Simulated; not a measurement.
# Ga2O3 (R-3c): H_i (bond centre, by O), q = 0

Aim: the structure, spin and electronic states of H_i (bond centre, by O) in Ga2O3 (R-3c) with charge 0. The model is a cell of 80 host atoms with 1 H put in.

Main program and level: unnamed code; plane-wave PAW DFT, PBEsol; relaxation and single points of a defect supercell.

### 1. Set-up

The cell holds 81 atoms: 32 Ga, 48 O and 1 H. Cell: a = 10.665 Å, b = 10.665 Å, c = 10.665 Å, α = 55.9°, β = 55.9°, γ = 55.9°. It derives from Ga2O3 (space group R-3c). Nearest the centre at fractional (0.526, 0.352, 0.451): H81 at 0.00 Å, Ga1 at 0.96 Å, O48 at 0.97 Å, O15 at 2.22 Å, O47 at 2.29 Å, O29 at 2.35 Å, O20 at 2.35 Å, Ga53 at 2.36 Å.

As a file:

```xyz
81
Lattice="5.0010 2.8873 8.9658 -5.0010 2.8873 8.9658 0.0000 -5.7747 8.9658" Properties=species:S:1:pos:R:3 pbc="T T T"
Ga    0.0000    0.0000   11.5084
Ga    0.0000    0.0000    8.6647
Ga    0.0000    0.0000    1.9403
Ga    0.0000    0.0000    4.7840
O     0.7571    1.5760    5.6036
O     0.9863   -1.4437    5.6036
O    -1.7434   -0.1323    5.6036
O    -0.7571   -1.5760    7.8451
O     1.7434    0.1323    7.8451
O    -0.9863    1.4437    7.8451
Ga    0.0000   -2.8873   15.9913
Ga    0.0000   -2.8873   13.1476
Ga    0.0000   -2.8873    6.4232
Ga    0.0000   -2.8873    9.2670
O     0.7571   -1.3114   10.0866
O     0.9863   -4.3310   10.0866
O    -1.7434   -3.0197   10.0866
O    -0.7571   -4.4633   12.3280
O     1.7434   -2.7550   12.3280
O    -0.9863   -1.4437   12.3280
Ga   -2.5005    1.4437   15.9913
Ga   -2.5005    1.4437   13.1476
Ga   -2.5005    1.4437    6.4232
Ga   -2.5005    1.4437    9.2670
O    -1.7434    3.0197   10.0866
O    -1.5142    0.0000   10.0866
O    -4.2439    1.3114   10.0866
O    -3.2576   -0.1323   12.3280
O    -0.7571    1.5760   12.3280
O    -3.4868    2.8873   12.3280
Ga   -2.5005   -1.4437   20.4742
Ga   -2.5005   -1.4437   17.6305
Ga   -2.5005   -1.4437   10.9061
Ga   -2.5005   -1.4437   13.7499
O    -1.7434    0.1323   14.5695
O    -1.5142   -2.8873   14.5695
O    -4.2439   -1.5760   14.5695
O    -3.2576   -3.0197   16.8109
O    -0.7571   -1.3114   16.8109
O    -3.4868    0.0000   16.8109
Ga    2.5005    1.4437   15.9913
Ga    2.5005    1.4437   13.1476
Ga    2.5005    1.4437    6.4232
Ga    2.5005    1.4437    9.2670
O     3.2576    3.0197   10.0866
O     3.4868    0.0000   10.0866
O     0.7571    1.3114   10.0866
O     1.7434   -0.1323   12.3280
O     4.2439    1.5760   12.3280
O     1.5142    2.8873   12.3280
Ga    2.5005   -1.4437   20.4742
Ga    2.5005   -1.4437   17.6305
Ga    2.5005   -1.4437   10.9061
Ga    2.5005   -1.4437   13.7499
O     3.2576    0.1323   14.5695
O     3.4868   -2.8873   14.5695
O     0.7571   -1.5760   14.5695
O     1.7434   -3.0197   16.8109
O     4.2439   -1.3114   16.8109
O     1.5142    0.0000   16.8109
Ga    0.0000    2.8873   20.4742
Ga    0.0000    2.8873   17.6305
Ga    0.0000    2.8873   10.9061
Ga    0.0000    2.8873   13.7499
O     0.7571    4.4633   14.5695
O     0.9863    1.4437   14.5695
O    -1.7434    2.7550   14.5695
O    -0.7571    1.3114   16.8109
O     1.7434    3.0197   16.8109
O    -0.9863    4.3310   16.8109
Ga    0.0000    0.0000   24.9572
Ga    0.0000    0.0000   22.1134
Ga    0.0000    0.0000   15.3891
Ga    0.0000    0.0000   18.2328
O     0.7571    1.5760   19.0524
O     0.9863   -1.4437   19.0524
O    -1.7434   -0.1323   19.0524
O    -0.7571   -1.5760   21.2938
O     1.7434    0.1323   21.2938
O    -0.9863    1.4437   21.2938
H     0.8712   -0.0653   11.9173
```

Screening for the image-charge correction: ε∞ = (4.48, 4.48, 4.34), ε0 = (13.08, 13.08, 18.82), computed on the host (DFPT, PBEsol).

The cell's shortest repeat is 10.0 Å.

The run is spin-polarised, with the moment locked to 1 μB.

### 2. Relaxing the atoms, PBEsol

Each atom starts 0.05 Å or so off its site in a random direction. Forces are taken at one point at (¼, ¼, ¼). The electron count is odd, so at least one spin is unpaired; this run locks the moment at 1 μB.

q0_M1.relax/input.yaml

```yaml
crystal:
  lattice:
    - [2.50051634, 1.4436738, 4.48291352]
    - [-2.50051634, 1.4436738, 4.48291352]
    - [0.0, -2.88734754, 4.48291354]
  atoms:
    - { symbol: Ga, position: [0.85572467, 0.85572467, 0.85572467] }
    - { symbol: Ga, position: [0.64427533, 0.64427533, 0.64427533] }
    - { symbol: Ga, position: [0.14427533, 0.14427533, 0.14427533] }
    - { symbol: Ga, position: [0.35572467, 0.35572467, 0.35572467] }
    - { symbol: O, position: [0.75, 0.4472156, 0.0527844] }
    - { symbol: O, position: [0.4472156, 0.0527844, 0.75] }
    - { symbol: O, position: [0.0527844, 0.75, 0.4472156] }
    - { symbol: O, position: [0.25, 0.5527844, 0.9472156] }
    - { symbol: O, position: [0.9472156, 0.25, 0.5527844] }
    - { symbol: O, position: [0.5527844, 0.9472156, 0.25] }
  supercell: [2, 2, 2]
  defects:
    - { interstitial: { symbol: H, position: [0.526396, 0.352188, 0.450605] } }
basis:
  ecutwfc: 420
  xc_grid: 2
hamiltonian:
  xc: pbesol
  pseudopotentials: { kind: paw, paw: { folder: soft_1 }, xc_functional: pbe }
kpoints:
  mp_grid: { grid: [1, 1, 1], shift: [0.25, 0.25, 0.25] }
magnetization:
  spin_polarized: true
  initial_magnetization: 1
  spin_locking: { lock_magnetization: hard }
scf:
  occupations: { method: fixed }
  max_iter: 100
output:
  forces: true
  charged_corrections:
    epsilon: [4.48, 4.48, 4.34]
    static_epsilon: [13.08, 13.08, 18.82]
relax:
  f_tol: 0.02
  max_steps: 80
  random_displacement: { amplitude: 0.05, seed: 1952 }
checkpoint:
  write: "../q0_M1.relax.run"
  compress: false
  write_wavefunctions: true
  write_every: 100000
```

The run is started by

```sh
$ dft run input.yaml --threads 4 --pin off --max-ram 15073MiB --backend cpu --events-out ev --progress --plain --runs-dir out
```

Numbers of over 12 decimals in the logs are rounded to 6 here.

The program printed:

```text
[... repeated set-up lines and file paths are left out, and long positions are rounded to six places ...]
Engine: dft, aarch64-unknown-linux-gnu
Pseudopotentials: kind: paw
Pseudopotential: Ga, paw, valence charge 13, recommended cutoff 420 eV (normal), soft_1/Ga.paw
Pseudopotential: O, paw, valence charge 6, recommended cutoff 420 eV (normal), soft_1/O.paw
Pseudopotential: H, paw, valence charge 1, recommended cutoff 420 eV (normal), soft_1/H.paw
Functional definition: PBEsol
  exchange = pbesol_x
  correlation = pbesol_c
Crystal: 81 atoms, lattice volume = 776.784 Å³
Basis set: ecut = 420 eV, 15215 PW (Γ), exchange–correlation on 144×144×144 points (8 copies of the dense FFT grid, shifted against one another)
Bands: 434, of which v1, the nominal top of the filled ones, is band 353 counted from 1 (352 counted from 0)
Symmetry: 1 space group operations
k-points: 1
Non-local potential: Ga, projectors of the file, l = 0: 2, l = 1: 2, l = 2: 3, l = 3: 1
Non-local potential: O, projectors of the file, l = 0: 2, l = 1: 2, l = 2: 1
Non-local potential: H, projectors of the file, l = 0: 2, l = 1: 1
PAW form: soft (Blöchl's): semilocal exchange-correlation on the pseudo side does not see the compensation charge
PAW frozen core: Ga, regenerated for the run's functional, and the local potential with it (the file was generated under x = pbe(κ = 0.804, μ = 0.219515), c = pbe(β = 0.066725))
PAW frozen core: O, regenerated for the run's functional, and the local potential with it (the file was generated under x = pbe(κ = 0.804, μ = 0.219515), c = pbe(β = 0.066725))
PAW one-centre angular grid: Ga, 590 points (default); XC on 64 Gauss nodes
PAW one-centre angular grid: O, 110 points (default); XC on 64 Gauss nodes
PAW one-centre angular grid: H, 110 points (default); XC on 64 Gauss nodes
Initial density: superposition of atomic densities (chi_scale 0.1, normalization cell, long waves kept (reshape's long-wave potential 0.08 eV rms))
Starting moments: Σ|m| = 1 μB on 81 of 81 sites
Initial wavefunctions: pseudopotential atomic-orbital guess
Functional: x = pbesol(κ = 0.804, μ = 0.123457), c = pbesol(β = 0.046)
SCF iter   1: F=—  HF=-146754.593965 eV  |F-HF|=—  |Δ(HF+E_count)|=         —  Δρ=6.17e-2 (↑5.86e-2 ↓6.17e-2)  dr2=4.76e1  dr2_m=2.35e-2  M=1.000 μB ∫|m|=1.096 μB  β_m=0.30  ethr=3.10e-3  ⟨swp⟩=5.0  Hψ=2474  notcnv=0  defer=148
preconditioner: auto → Resta (q_TF=auto, 2.685 Å⁻¹)  ε∞=4.4  [insulator: Δε(μ)=1.446 eV  Ē_g=19.114 eV  n_scr=276 (ndim 8)  ℏωp=35.4 eV  f_vac=0.000  ε∞_Penn≈4.4]
spin=Collinear: Resta preconditioning applied to the charge; magnetization (m = ρ↑ − ρ↓) channel mixes plain (no charge-response kernel on spin).
SCF iter   2: F=—  HF=-146746.064180 eV  |F-HF|=—  |Δ(HF+E_count)|=    8.53e0  Δρ=4.15e-2 (↑3.93e-2 ↓4.15e-2)  dr2=2.19e1  dr2_m=1.29e-2  M=1.000 μB ∫|m|=1.103 μB  β_m=0.60  ethr=3.10e-3  ⟨swp⟩=3.0  Hψ=1268  notcnv=0  defer=159
SCF iter   3: F=—  HF=-146738.100730 eV  |F-HF|=—  |Δ(HF+E_count)|=    7.96e0  Δρ=7.28e-3 (↑7.03e-3 ↓7.28e-3)  dr2=1.10e0  dr2_m=2.31e-4  M=1.000 μB ∫|m|=1.129 μB  β_m=0.57  ethr=3.10e-3  ⟨swp⟩=2.0  Hψ=1019  notcnv=0  defer=158
SCF iter   4: F=—  HF=-146737.737465 eV  |F-HF|=—  |Δ(HF+E_count)|=   3.63e-1  Δρ=2.22e-3 (↑2.22e-3 ↓2.22e-3)  dr2=1.39e-1  dr2_m=4.41e-5  M=1.000 μB ∫|m|=1.137 μB  β_m=0.75  ethr=1.57e-4  ⟨swp⟩=2.0  Hψ=1555  notcnv=0  defer=159
SCF iter   5: F=—  HF=-146737.841009 eV  |F-HF|=—  |Δ(HF+E_count)|=   1.04e-1  Δρ=1.37e-3 (↑1.37e-3 ↓1.35e-3)  dr2=3.97e-2  dr2_m=1.13e-5  M=1.000 μB ∫|m|=1.139 μB  β_m=0.79  ethr=1.98e-5  ⟨swp⟩=2.0  Hψ=1429  notcnv=0  defer=159
SCF iter   6: F=—  HF=-146737.844507 eV  |F-HF|=—  |Δ(HF+E_count)|=   3.50e-3  Δρ=2.41e-4 (↑2.41e-4 ↓2.40e-4)  dr2=1.68e-3  dr2_m=1.39e-6  M=1.000 μB ∫|m|=1.141 μB  β_m=0.86  ethr=5.64e-6  ⟨swp⟩=2.0  Hψ=1429  notcnv=0  defer=159
SCF iter   7: F=—  HF=-146737.845102 eV  |F-HF|=—  |Δ(HF+E_count)|=   5.95e-4  Δρ=1.77e-4 (↑1.77e-4 ↓1.63e-4)  dr2=7.31e-4  dr2_m=3.28e-6  M=1.000 μB ∫|m|=1.140 μB  β_m=0.75  ethr=2.39e-7  ⟨swp⟩=3.0  Hψ=1579  notcnv=0  defer=159
SCF iter   8: F=—  HF=-146737.845043 eV  |F-HF|=—  |Δ(HF+E_count)|=   5.92e-5  Δρ=3.56e-5 (↑3.50e-5 ↓3.56e-5)  dr2=3.78e-5  dr2_m=1.98e-8  M=1.000 μB ∫|m|=1.141 μB  β_m=0.86  ethr=1.04e-7  ⟨swp⟩=3.0  Hψ=1430  notcnv=0  defer=159
SCF iter   9: F=—  HF=-146737.845068 eV  |F-HF|=—  |Δ(HF+E_count)|=   2.45e-5  Δρ=2.37e-5 (↑2.37e-5 ↓2.27e-5)  dr2=1.26e-5  dr2_m=1.26e-8  M=1.000 μB ∫|m|=1.140 μB  β_m=0.75  ethr=1.42e-9  ⟨swp⟩=5.0  Hψ=2834  notcnv=0
SCF iter  10: F=-146737.845065 eV  HF=-146737.845066 eV  |F-HF|=7.24e-7  |Δ(HF+E_count)|=   1.83e-6  Δρ=9.67e-6 (↑9.67e-6 ↓9.46e-6)  dr2=2.41e-6  dr2_m=7.91e-10  M=1.000 μB ∫|m|=1.140 μB  ethr=1.42e-9  ⟨swp⟩=4.0  Hψ=2608  notcnv=0
SCF 1 converged in 10 iterations: F = -146737.845065 eV  dr2 = 2.41e-6
  greatest PAW one-centre occupation: 0.998 electrons in one spin orbital (limit 2), on the Ga atom at site 60 (counted from 0), in its partial waves of l = 2
relax step   1: F+E_penalty+E_count = -146737.84506523 eV  Δ(F+E_penalty+E_count) = +0.000e0 eV  max|allowed force component| = 2.942e1 eV/Å  Δτ_max = 0.0000 Å  (10 SCF iters, dr2 threshold 1.00e-5 eV, accepted)
[... the SCF cycles and remarks between the steps are left out from here to the last step ...]
relax step   2: F+E_penalty+E_count = -146743.42863374 eV  Δ(F+E_penalty+E_count) = -5.584e0 eV  max|allowed force component| = 1.287e1 eV/Å  Δτ_max = 0.1216 Å  (6 SCF iters, dr2 threshold 1.00e-4 eV, accepted)
relax step   3: F+E_penalty+E_count = -146745.30127478 eV  Δ(F+E_penalty+E_count) = -1.873e0 eV  max|allowed force component| = 7.342e0 eV/Å  Δτ_max = 0.2000 Å  (7 SCF iters, dr2 threshold 1.00e-4 eV, accepted)
relax step   4: F+E_penalty+E_count = -146746.43241360 eV  Δ(F+E_penalty+E_count) = -1.131e0 eV  max|allowed force component| = 3.248e0 eV/Å  Δτ_max = 0.1906 Å  (6 SCF iters, dr2 threshold 1.00e-4 eV, accepted)
relax step   5: F+E_penalty+E_count = -146746.84913925 eV  Δ(F+E_penalty+E_count) = -4.167e-1 eV  max|allowed force component| = 2.115e0 eV/Å  Δτ_max = 0.2000 Å  (6 SCF iters, dr2 threshold 1.00e-4 eV, accepted)
relax step   6: F+E_penalty+E_count = -146747.25017653 eV  Δ(F+E_penalty+E_count) = -4.010e-1 eV  max|allowed force component| = 1.190e0 eV/Å  Δτ_max = 0.1938 Å  (6 SCF iters, dr2 threshold 1.00e-4 eV, accepted)
relax step   7: F+E_penalty+E_count = -146747.45452516 eV  Δ(F+E_penalty+E_count) = -2.043e-1 eV  max|allowed force component| = 1.808e0 eV/Å  Δτ_max = 0.1953 Å  (6 SCF iters, dr2 threshold 1.00e-4 eV, accepted)
relax step   8: F+E_penalty+E_count = -146747.72361763 eV  Δ(F+E_penalty+E_count) = -2.691e-1 eV  max|allowed force component| = 7.584e-1 eV/Å  Δτ_max = 0.2000 Å  (6 SCF iters, dr2 threshold 1.00e-4 eV, accepted)
relax step   9: F+E_penalty+E_count = -146747.90642081 eV  Δ(F+E_penalty+E_count) = -1.828e-1 eV  max|allowed force component| = 1.031e0 eV/Å  Δτ_max = 0.1943 Å  (6 SCF iters, dr2 threshold 1.00e-4 eV, accepted)
relax step  10: F+E_penalty+E_count = -146748.03368748 eV  Δ(F+E_penalty+E_count) = -1.273e-1 eV  max|allowed force component| = 2.734e-1 eV/Å  Δτ_max = 0.2000 Å  (6 SCF iters, dr2 threshold 1.00e-4 eV, accepted)
relax step  11: F+E_penalty+E_count = -146748.06235772 eV  Δ(F+E_penalty+E_count) = -2.867e-2 eV  max|allowed force component| = 1.569e-1 eV/Å  Δτ_max = 0.2000 Å  (7 SCF iters, dr2 threshold 5.26e-6 eV, accepted)
relax step  12: F+E_penalty+E_count = -146748.06768054 eV  Δ(F+E_penalty+E_count) = -5.323e-3 eV  max|allowed force component| = 1.285e-1 eV/Å  Δτ_max = 0.0427 Å  (6 SCF iters, dr2 threshold 1.73e-6 eV, accepted)
relax step  13: F+E_penalty+E_count = -146748.07244657 eV  Δ(F+E_penalty+E_count) = -4.766e-3 eV  max|allowed force component| = 5.780e-2 eV/Å  Δτ_max = 0.0501 Å  (6 SCF iters, dr2 threshold 5.45e-6 eV, accepted)
relax step  14: F+E_penalty+E_count = -146748.07314143 eV  Δ(F+E_penalty+E_count) = -6.949e-4 eV  max|allowed force component| = 7.973e-3 eV/Å  Δτ_max = 0.0089 Å  (6 SCF iters, dr2 threshold 6.75e-7 eV, accepted)
iter 1 solved again at ethr=1.48e-11 eV; its pass at ethr=3.10e-3 eV (dr2=1.04e-7 eV) is discarded
SCF iter   1: F=—  HF=-146748.073141 eV  |F-HF|=—  |Δ(HF+E_count)|=         —  Δρ=2.27e-6 (↑2.23e-6 ↓2.27e-6)  dr2=1.04e-7  dr2_m=3.82e-11  M=1.000 μB ∫|m|=1.143 μB  β_m=0.30  ethr=1.48e-11  ⟨swp⟩=1.0  Hψ=2174  notcnv=0  defer=154
SCF iter   2: F=-146748.073141 eV  HF=-146748.073141 eV  |F-HF|=2.13e-8  |Δ(HF+E_count)|=   1.15e-8  Δρ=1.57e-6 (↑1.54e-6 ↓1.57e-6)  dr2=5.48e-8  dr2_m=2.50e-11  M=1.000 μB ∫|m|=1.143 μB  ethr=1.42e-11  ⟨swp⟩=2.0  Hψ=2239  notcnv=0
SCF 15 converged in 2 iterations: F = -146748.073141 eV  dr2 = 5.48e-8
relax step  15: F+E_penalty+E_count = -146748.07314145 eV  Δ(F+E_penalty+E_count) = -1.647e-8 eV  max|allowed force component| = 7.913e-3 eV/Å  Δτ_max = 0.0000 Å  (2 SCF iters, accepted)
NSCF: frozen V_eff on 1 k-points
the band table was solved once a step of the walk had ended and its energy, with any forces and stress, was formed, with the checks that follow a solve (3213 applications of the Hamiltonian). They found nothing against the state; [...]
SCF converged after 2 iterations
Magnetization: 1.0000 μB (353.0000 up, 352.0000 down)
Absolute magnetization: 1.0231 μB (∫|ρ↑−ρ↓|, with the PAW one-centre terms)
Spin contamination: 0.0000 ħ² per cell (⟨S²⟩ above its minimum at these occupations)
Per-site moments (μB) at R_I (Å): [(0.00480535, 0.794925), (0.00557661, 0.788678), (0.00521357, 0.795007), [... 78 left out ...]
Free energy (F): -146748.073141 eV
Harris-Foulkes:  -146748.073141 eV  (|F-HF|=2.13e-8)
Internal energy: -146748.073141 eV  (E = F + TS)
E sigma→0 (E₀):  -146748.073141 eV
Fermi energy:    12.082391 (↑ 12.082391, ↓ 8.831862) eV
--- Per-component energies (eV) ---
  E_band       = -45.039788
  E_kinetic    = 11731.637167
  E_local      = -51295.755257  (includes V_loc(G=0)·N_el)
  E_nonlocal   = -218.651094
  E_hartree    = 30764.078434
  E_xc         = -5384.545473
  E_vxc        = -6136.290942  (∫ρ·V_xc dr)
  E_paw        = -70319.575064  (= ΣΔE_a)
  E_vpaw       = -15654.165220  (= ΣTr[D̂ρ^β])
  E_aug_tail   = 0.030456  (compensation charges beyond the density's cutoff)
  E_ewald      = -62054.601463
  E_core_change = 29.309151  (= ΣΔE_core)
  E_smearing   = -0.000000  (= −TS)
  E_closure    = -0.000000  (closes the sum)
  Σ components = -146748.073141   (vs F -146748.073141, Δ=0.00e0)
--- Forces (eV/Å), atoms counted from 1 ---
  atom   1  Ga    -0.00365667     0.00016240     0.00054227
  atom   2  Ga     0.00200465     0.00155490    -0.00359180
  [... 12 atoms left out ...]
  atom  15  O      0.00254679     0.00040006     0.00308069
  [... 4 atoms left out ...]
  atom  20  O     -0.00100086     0.00044040    -0.00283402
  [... 8 atoms left out ...]
  atom  29  O      0.00071734    -0.00134141    -0.00257112
  [... 12 atoms left out ...]
  atom  42  Ga    -0.00096447    -0.00375104     0.00467568
  [... 4 atoms left out ...]
  atom  47  O     -0.00066327     0.00008208     0.00154131
  atom  48  O      0.00791307     0.00039337     0.00083603
  [... 4 atoms left out ...]
  atom  53  Ga     0.00145032    -0.00348136    -0.00099313
  atom  54  Ga    -0.00145930     0.00181968     0.00026300
  [... 26 atoms left out ...]
  atom  81  H     -0.00361559    -0.00343868     0.00516803
  max |Σ_I F_I| component: 8.53e-5 eV/Å
--- Band table (eV) ---
  k-point 0 ↑: bands = ["-10.4335", "-9.7821", "-9.3789", "-9.1178", [... 426 left out ...] "20.6799", "20.7210", "20.8675", "20.8994"]
  k-point 0 ↓: bands = ["-10.4191", "-9.7669", "-9.3637", "-9.1029", [... 426 left out ...] "20.7091", "20.7510", "20.8984", "20.9302"]
--- Relaxed structure (15 steps of the walk, 15 accepted, 0 SCFs on fresh bases) ---
  F+E_penalty+E_count = -146748.07314145 eV   max|allowed force component| = 7.913e-3 eV/Å
  atoms:
    - { symbol: Ga, position: [0.411939, 0.436563, 0.416997] }
    - { symbol: Ga, position: [0.318901, 0.319477, 0.319205] }
    [... 12 atoms left out ...]
    - { symbol: O, position: [0.374486, 0.223745, 0.524772] }
    [... 4 atoms left out ...]
    - { symbol: O, position: [0.276607, 0.473177, 0.620909] }
    [... 8 atoms left out ...]
    - { symbol: O, position: [0.470423, 0.626712, 0.273773] }
    [... 12 atoms left out ...]
    - { symbol: Ga, position: [0.831552, 0.325412, 0.314078] }
    [... 4 atoms left out ...]
    - { symbol: O, position: [0.522478, 0.377012, 0.219995] }
    - { symbol: O, position: [0.616264, 0.301981, 0.462315] }
    [... 4 atoms left out ...]
    - { symbol: Ga, position: [0.565711, 0.067522, 0.578428] }
    - { symbol: Ga, position: [0.689984, 0.160437, 0.692357] }
    [... 26 atoms left out ...]
    - { symbol: H, position: [0.574579, 0.363946, 0.531239] }
```

Wall time 9.3 min (4 threads of Arm Neoverse V1, shared host); peak memory 4 GiB; 37 min of CPU time.

Relaxation path:

```tsv
step	energy less that of the first step (eV)	largest force component (eV/Å)
1	0.0000	29.4196
2	-5.5836	12.8651
3	-7.4562	7.3425
4	-8.5873	3.2480
5	-9.0041	2.1146
6	-9.4051	1.1896
7	-9.6095	1.8079
8	-9.8786	0.7584
9	-10.0614	1.0311
10	-10.1886	0.2734
11	-10.2173	0.1569
12	-10.2226	0.1285
13	-10.2274	0.0578
14	-10.2281	0.0080
15	-10.2281	0.0079
```

The atoms that moved most (Å, from the sites as typed, ahead of the random displacement, the mean shift of all atoms taken out):

```tsv
atom	dx	dy	dz	length
H81	0.181	-0.291	1.260	1.306
O48	-0.173	0.115	0.049	0.214
Ga1	-0.124	0.043	-0.163	0.209
Ga54	0.147	-0.097	0.082	0.194
O57	0.055	0.104	-0.123	0.170
Ga42	0.029	0.085	0.041	0.099
O56	0.052	-0.078	0.023	0.096
O26	-0.047	-0.019	-0.067	0.085
```

The largest force component ends at 0.0079 eV/Å, within the tolerance of 0.02 eV/Å. The energy fell by 10.23 eV, counted from the randomly displaced start.

Neighbours of H81 at the end:

```tsv
atom	distance (Å)
O48	1.012
O57	1.707
Ga54	2.092
Ga1	2.213
O66	2.297
Ga42	2.395
O20	2.463
Ga73	2.505
```

(Part 1 of 2 ends here.)

[Logs are printed without paths, hosts, clocks, repeated set-up lines and the standing remarks that a program may print on its own settings, such as how far it seeks lower states.]

[Hosts, paths, dates, database ids (printed as entryN), source tags and the programs' standing remarks are cut or masked in the printed files.]

[A defect's name tells the site on which it was built; relaxed atoms can leave that site.]

[For some hosts the program warned that the k-mesh of the response run may be too coarse for force constants and the static dielectric constant; such warnings are not shown here.]
